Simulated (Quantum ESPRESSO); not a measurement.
# Monolayer T-MgBr2: surface electronic structure, part 4 of 5

Aim: the bands that angle-resolved photoemission would see on monolayer T-MgBr2, and the vacuum level.

Quantum ESPRESSO 7.5; DFT, PBEsol, plane waves, ultrasoft GBRV pseudopotentials, scalar-relativistic (the session's first sound run).

So far, gap on the k-mesh (eV): step 2 (relaxing the atoms) 4.85.

## 6. With spin–orbit coupling: self-consistent run

This step: DFT, PBEsol, plane waves, norm-conserving PseudoDojo pseudopotentials, with spin-orbit coupling (Quantum ESPRESSO 7.5).

Spin–orbit coupling splits and shifts levels of heavy atoms, so the bands are solved again with spinors.

scf.in

```
&control
  calculation = 'scf'
  prefix = 'pes'
  outdir = './tmp'
  pseudo_dir = './pp'
  tprnfor = .true.
/
&system
  ibrav = 0
  nat = 3
  ntyp = 2
  ecutwfc = 84.0
  ecutrho = 336.0
  occupations = 'smearing'
  nbnd = 40
  smearing = 'fd'
  degauss = 0.00147
  noncolin = .true.
  lspinorb = .true.
/
&electrons
  conv_thr = 1.8e-08
  mixing_beta = 0.3
  electron_maxstep = 120
  mixing_mode = 'local-TF'
/
ATOMIC_SPECIES
Br 79.9040 Br.upf
Mg 24.3050 Mg.upf
CELL_PARAMETERS angstrom
 3.810000230 0.000000000 0.000000000
 -1.905000110 3.299555450 0.000000000
 0.000000000 0.000000000 18.130000380
ATOMIC_POSITIONS crystal
Br 0.333333330 0.666666670 0.582739740
Mg 0.000000000 0.000000000 0.500000000
Br 0.666666670 0.333333330 0.417260260
K_POINTS automatic
12 12 1 0 0 0
```

Command:

```sh
$ OMP_NUM_THREADS=1 mpirun -n 4 pw.x -nk 4 -in scf.in > scf.out
```

The program printed:

```text
[banner, memory and clock lines left out]
Program PWSCF v.7.5 starts

          URL

     Message from routine setup:
     using ibrav=0 with symmetry is DISCOURAGED, use correct ibrav instead

     G-vector sticks info

     bravais-lattice index     =            0
     lattice parameter (alat)  =       7.1999  a.u.
     unit-cell volume          =    1538.0656 (a.u.)^3
     number of atoms/cell      =            3
     number of atomic types    =            2
     number of electrons       =        24.00
     number of Kohn-Sham states=           40
     kinetic-energy cutoff     =      84.0000  Ry
     charge density cutoff     =     336.0000  Ry
     scf convergence threshold =      1.8E-08
     mixing beta               =       0.3000
     number of iterations used =            8  local-TF  mixing
     Exchange-correlation= PBESOL
                           (   1   4  10   8   0   0   0)
     Non magnetic calculation with spin-orbit

     celldm(1)=   7.199857  celldm(2)=   0.000000  celldm(3)=   0.000000
     celldm(4)=   0.000000  celldm(5)=   0.000000  celldm(6)=   0.000000

     crystal axes: (cart. coord. in units of alat)
               a(1) = (   1.000000   0.000000   0.000000 )
               a(2) = (  -0.500000   0.866025   0.000000 )
               a(3) = (   0.000000   0.000000   4.758530 )

     reciprocal axes: (cart. coord. in units 2 pi/alat)
               b(1) = (  1.000000  0.577351 -0.000000 )
               b(2) = (  0.000000  1.154701  0.000000 )
               b(3) = (  0.000000 -0.000000  0.210149 )

     PseudoPot. # 1 for Br read from file:
     ./pp/Br.upf
     Pseudo is Norm-conserving + core correction, Zval =  7.0
     Generated using ONCVPSP code by D. R. Hamann
     Using radial grid of 1110 points, 10 beta functions with:
                l(1) =   0
                l(2) =   0
                l(3) =   1
                l(4) =   1
                l(5) =   1
                l(6) =   1
                l(7) =   2
                l(8) =   2
                l(9) =   2
               l(10) =   2

     PseudoPot. # 2 for Mg read from file:
     ./pp/Mg.upf
     Pseudo is Norm-conserving, Zval = 10.0
     Generated using ONCVPSP code by D. R. Hamann
     Using radial grid of 1510 points,  6 beta functions with:
                l(1) =   0
                l(2) =   0
                l(3) =   1
                l(4) =   1
                l(5) =   1
                l(6) =   1

     atomic species   valence    mass     pseudopotential
     Br                7.00    79.90400     Br( 1.00)
     Mg               10.00    24.30500     Mg( 1.00)

     12 Sym. Ops., with inversion, found

   Cartesian axes

     site n.     atom                  positions (alat units)
         1        Br     tau(   1) = (  -0.0000000   0.5773500   2.7729845  )
         2        Mg     tau(   2) = (   0.0000000   0.0000000   2.3792650  )
         3        Br     tau(   3) = (   0.5000000   0.2886750   1.9855455  )

     number of k points=    19  Fermi-Dirac smearing, width (Ry)=  0.0015
                       cart. coord. in units 2pi/alat
        k(    1) = (   0.0000000   0.0000000   0.0000000), wk =   0.0069444
        k(    2) = (   0.0000000   0.0962251   0.0000000), wk =   0.0416667
        k(    3) = (   0.0000000   0.1924502   0.0000000), wk =   0.0416667
        k(    4) = (   0.0000000   0.2886753   0.0000000), wk =   0.0416667
        k(    5) = (   0.0000000   0.3849004   0.0000000), wk =   0.0416667
        k(    6) = (   0.0000000   0.4811254   0.0000000), wk =   0.0416667
        k(    7) = (   0.0000000  -0.5773505   0.0000000), wk =   0.0208333
        k(    8) = (   0.0833333   0.1443376   0.0000000), wk =   0.0416667
        k(    9) = (   0.0833333   0.2405627   0.0000000), wk =   0.0833333
        k(   10) = (   0.0833333   0.3367878   0.0000000), wk =   0.0833333
        k(   11) = (   0.0833333   0.4330129   0.0000000), wk =   0.0833333
        k(   12) = (   0.0833333   0.5292380   0.0000000), wk =   0.0833333
        k(   13) = (   0.1666667   0.2886753   0.0000000), wk =   0.0416667
        k(   14) = (   0.1666667   0.3849004   0.0000000), wk =   0.0833333
        k(   15) = (   0.1666667   0.4811254   0.0000000), wk =   0.0833333
        k(   16) = (   0.1666667   0.5773505   0.0000000), wk =   0.0416667
        k(   17) = (   0.2500000   0.4330129   0.0000000), wk =   0.0416667
        k(   18) = (   0.2500000   0.5292380   0.0000000), wk =   0.0833333
        k(   19) = (   0.3333333   0.5773505   0.0000000), wk =   0.0138889

     Dense  grid:   159847 G-vectors     FFT dimensions: (  45,  45, 200)

     Initial potential from superposition of free atoms

     starting charge      23.9992, renormalised to      24.0000

     negative rho (up, down):  2.423E-05 0.000E+00
     Starting wfcs are   26 randomized atomic wfcs +   14 random wfcs

     per-process dynamical memory:   317.4 Mb

     Self-consistent Calculation

     iteration #  1     ecut=    84.00 Ry     beta= 0.30
     Davidson diagonalization with overlap
     ethr =  1.00E-02,  avg # of iterations =  8.9

     Threshold (ethr) on eigenvalues was too large:
     Diagonalizing with lowered threshold

     Davidson diagonalization with overlap
     ethr =  1.94E-04,  avg # of iterations =  6.1

     total energy              =    -181.81492608 Ry
     estimated scf accuracy    <       0.04651074 Ry

     iteration #  2     ecut=    84.00 Ry     beta= 0.30
     Davidson diagonalization with overlap
     ethr =  1.94E-04,  avg # of iterations =  1.4

     total energy              =    -181.80273472 Ry
     estimated scf accuracy    <       0.02927222 Ry

     iteration #  3     ecut=    84.00 Ry     beta= 0.30
     Davidson diagonalization with overlap
     ethr =  1.22E-04,  avg # of iterations =  4.6

     total energy              =    -181.80600206 Ry
     estimated scf accuracy    <       0.00148799 Ry

     iteration #  4     ecut=    84.00 Ry     beta= 0.30
     Davidson diagonalization with overlap
     ethr =  6.20E-06,  avg # of iterations =  7.7

     total energy              =    -181.80581256 Ry
     estimated scf accuracy    <       0.00040623 Ry

     iteration #  5     ecut=    84.00 Ry     beta= 0.30
     Davidson diagonalization with overlap
     ethr =  1.69E-06,  avg # of iterations =  2.5

     total energy              =    -181.80588959 Ry
     estimated scf accuracy    <       0.00002604 Ry

     iteration #  6     ecut=    84.00 Ry     beta= 0.30
     Davidson diagonalization with overlap
     ethr =  1.08E-07,  avg # of iterations =  5.1

     total energy              =    -181.80589223 Ry
     estimated scf accuracy    <       0.00000867 Ry

     iteration #  7     ecut=    84.00 Ry     beta= 0.30
     Davidson diagonalization with overlap
     ethr =  3.61E-08,  avg # of iterations =  1.0

     total energy              =    -181.80590050 Ry
     estimated scf accuracy    <       0.00000283 Ry

     iteration #  8     ecut=    84.00 Ry     beta= 0.30
     Davidson diagonalization with overlap
     ethr =  1.18E-08,  avg # of iterations =  6.6

     total energy              =    -181.80590157 Ry
     estimated scf accuracy    <       0.00000087 Ry

     iteration #  9     ecut=    84.00 Ry     beta= 0.30
     Davidson diagonalization with overlap
     ethr =  3.61E-09,  avg # of iterations =  1.6

     negative rho (up, down):  6.506E-05 0.000E+00

     total energy              =    -181.80590287 Ry
     estimated scf accuracy    <       0.00000043 Ry

     iteration # 10     ecut=    84.00 Ry     beta= 0.30
     Davidson diagonalization with overlap
     ethr =  1.81E-09,  avg # of iterations =  5.0

     negative rho (up, down):  4.364E-05 0.000E+00

     total energy              =    -181.80590280 Ry
     estimated scf accuracy    <       0.00000007 Ry

     iteration # 11     ecut=    84.00 Ry     beta= 0.30
     Davidson diagonalization with overlap
     ethr =  3.05E-10,  avg # of iterations =  1.3

     total energy              =    -181.80590260 Ry
     estimated scf accuracy    <       0.00000003 Ry

     iteration # 12     ecut=    84.00 Ry     beta= 0.30
     Davidson diagonalization with overlap
     ethr =  1.05E-10,  avg # of iterations =  5.7

     End of self-consistent calculation

          k = 0.0000 0.0000 0.0000 ( 20031 PWs)   bands (ev):

   -77.7166 -77.7166 -44.8508 -44.8508 -44.5636 -44.5636 -44.5621 -44.5621
   -17.5884 -17.5884 -17.0478 -17.0478  -6.8687  -6.8687  -4.5695  -4.5695
    -4.4101  -4.4101  -4.0670  -4.0670  -3.9689  -3.9689  -3.7254  -3.7254
     0.9390   0.9390   2.0474   2.0474   3.2496   3.2496   3.2755   3.2755
     4.2944   4.2944   5.0272   5.0272   5.0436   5.0436   5.3828   5.3828

          k = 0.0000 0.0962 0.0000 ( 20041 PWs)   bands (ev):

   -77.7166 -77.7166 -44.8509 -44.8509 -44.5637 -44.5637 -44.5622 -44.5622
   -17.5544 -17.5544 -17.0290 -17.0290  -6.8369  -6.8369  -4.7420  -4.7420
    -4.4692  -4.4692  -4.2299  -4.2299  -4.0466  -4.0466  -3.8280  -3.8280
     1.2248   1.2248   2.3437   2.3437   3.3269   3.3269   3.3439   3.3439
     4.2743   4.2743   4.8949   4.8950   5.1753   5.1753   5.3310   5.3311

          k = 0.0000 0.1925 0.0000 ( 20066 PWs)   bands (ev):

   -77.7166 -77.7166 -44.8511 -44.8511 -44.5637 -44.5637 -44.5626 -44.5626
   -17.4582 -17.4582 -16.9778 -16.9778  -6.7647  -6.7647  -5.2777  -5.2777
    -4.7495  -4.7495  -4.4582  -4.4582  -4.2552  -4.2552  -3.9250  -3.9250
     1.8338   1.8338   2.8713   2.8713   3.4747   3.4747   3.5786   3.5786
     4.2016   4.2016   4.8892   4.8892   5.1921   5.1921   5.5036   5.5036

          k = 0.0000 0.2887 0.0000 ( 20016 PWs)   bands (ev):

   -77.7166 -77.7166 -44.8514 -44.8514 -44.5640 -44.5640 -44.5630 -44.5630
[...]
k = 0.0000 0.3849 0.0000 ( 19980 PWs)   bands (ev):

[...]
k = 0.0000 0.4811 0.0000 ( 19972 PWs)   bands (ev):

[...]
k = 0.0000-0.5774 0.0000 ( 19968 PWs)   bands (ev):

[...]
k = 0.0833 0.1443 0.0000 ( 20037 PWs)   bands (ev):

[...]
k = 0.0833 0.2406 0.0000 ( 20037 PWs)   bands (ev):

[...]
k = 0.0833 0.3368 0.0000 ( 20019 PWs)   bands (ev):

[...]
k = 0.0833 0.4330 0.0000 ( 19981 PWs)   bands (ev):

[...]
k = 0.0833 0.5292 0.0000 ( 19939 PWs)   bands (ev):

[...]
k = 0.1667 0.2887 0.0000 ( 20027 PWs)   bands (ev):

[...]
k = 0.1667 0.3849 0.0000 ( 20004 PWs)   bands (ev):

[...]
k = 0.1667 0.4811 0.0000 ( 19953 PWs)   bands (ev):

[...]
k = 0.1667 0.5774 0.0000 ( 19966 PWs)   bands (ev):

[...]
k = 0.2500 0.4330 0.0000 ( 19967 PWs)   bands (ev):

[...]
k = 0.2500 0.5292 0.0000 ( 19962 PWs)   bands (ev):

[...]
-6.0832  -6.0832  -5.5049  -5.5049  -4.6972  -4.6972  -4.4289  -4.4289
     2.4747   2.4747   4.0126   4.0126   4.2550   4.2550   5.0832   5.0832
     5.6481   5.6481   6.0478   6.0478   6.3360   6.3360   6.6623   6.6624

          k = 0.3333 0.5774 0.0000 ( 20004 PWs)   bands (ev):

   -77.7165 -77.7165 -44.8521 -44.8521 -44.5645 -44.5645 -44.5640 -44.5640
   -16.8318 -16.8318 -16.8316 -16.8316  -6.9054  -6.9054  -6.4639  -6.4639
    -6.2650  -6.2650  -5.7068  -5.7068  -4.6030  -4.6030  -4.5193  -4.5193
     2.5291   2.5291   4.1825   4.1825   4.2162   4.2162   5.6378   5.6378
     6.0738   6.0738   6.1429   6.1429   6.2078   6.2078   6.5788   6.5789

     the Fermi energy is    -0.9211 ev

!    total energy              =    -181.80590261 Ry
     estimated scf accuracy    <          1.3E-09 Ry
     smearing contrib. (-TS)   =       0.00000000 Ry
     internal energy E=F+TS    =    -181.80590261 Ry

     The total energy is F=E-TS. E is the sum of the following terms:
     one-electron contribution =    -628.45371564 Ry
     hartree contribution      =     311.35763407 Ry
     xc contribution           =     -36.27308653 Ry
     ewald contribution        =     171.56326548 Ry

     convergence has been achieved in  12 iterations

     Forces acting on atoms (cartesian axes, Ry/au):

     atom    1 type  1   force =     0.00000000    0.00000000    0.00178444
     atom    2 type  2   force =    -0.00000000    0.00000000    0.00000000
     atom    3 type  1   force =     0.00000000   -0.00000000   -0.00178444

     Total force =     0.002524     Total SCF correction =     0.000073

     XML data file, charge density, pseudopotentials, collected wavefunctions

                                        0.00s GPU  (     330 calls)
```

Wall time 4.7 min (4 MPI ranks of Intel Xeon 6975P-C (Granite Rapids), shared host); 19 min of CPU time.

Numbers from this step:

```yaml
free_energy: -2473.5953 eV
fermi_energy: -0.9211 eV
gap_on_the_k_mesh: 4.664 eV
```

## 7. With spin–orbit coupling: planar potential

pp.x writes the bare plus Hartree potential and average.x takes its planar mean, whose flat part in the vacuum is the vacuum level.

pp.in

```
&inputpp
  prefix = 'pes'
  outdir = './tmp'
  filplot = 'v.dat'
  plot_num = 11
/
```

average.in

```
1
v.dat
1.0
400
3
3.779
```

Command:

```sh
$ OMP_NUM_THREADS=1 pp.x -in pp.in > pp.out
$ OMP_NUM_THREADS=1 average.x < average.in > average.out
```

The program printed:

```text
[banner, memory and clock lines left out]
Program POST-PROC v.7.5 starts

          URL

     ./tmp/pes.save/

     IMPORTANT: XC functional enforced from input :
     Exchange-correlation= PBESOL
                           (   1   4  10   8   0   0   0)
     Any further DFT definition will be discarded
     Please, verify this is what you really want

     G-vector sticks info

     Calling punch_plot, plot_num =  11
     Writing data to file  v.dat
     Message from routine chdens:
     namelist plot not found or invalid, exiting
```

Run time: 3.1 s. Hardware: 1 MPI rank.

Numbers from this step:

```
ionisation potential, upper face                                    : 7.161 eV
upper vacuum level less the lowest empty level (Kohn–Sham affinity) : 2.497 eV
ionisation potential, lower face                                    : 7.161 eV
```

From the valence-band maximum. Table of planar mean, electrostatic potential by z:

```csv
z (Å),"planar mean, electrostatic potential (eV)"
0.0,7.16
0.5,7.16
1.0,7.16
1.5,7.16
2.0,7.16
2.5,7.16
3.0,7.16
3.5,7.16
4.0,7.16
4.5,7.16
5.0,7.15
5.5,7.10
6.0,6.87
6.5,5.66
7.0,0.133
7.5,-8.74
8.0,-4.49
8.5,-0.990
9.0,-5.52
9.5,-1.79
10.0,-2.58
10.5,-9.00
11.0,-2.55
11.5,4.88
12.0,6.71
12.5,7.07
13.0,7.14
13.5,7.16
14.0,7.16
14.5,7.16
15.0,7.16
15.5,7.16
16.0,7.16
16.5,7.16
17.0,7.16
17.5,7.16
18.0,7.16
```

[end of part 4 of 5]

[Logs are printed without paths, hosts, clocks, repeated set-up lines and the standing remarks that a program may print on its own settings, such as how far it seeks lower states.]

[Hosts, paths, dates, database ids (printed as entryN), source tags and the programs' standing remarks are cut or masked in the printed files.]

[Maps of the electrostatic potential energy from the unnamed code leave out the sawtooth potential of an applied field or a dipole correction, so their vacuum need not be flat; work functions include it.]
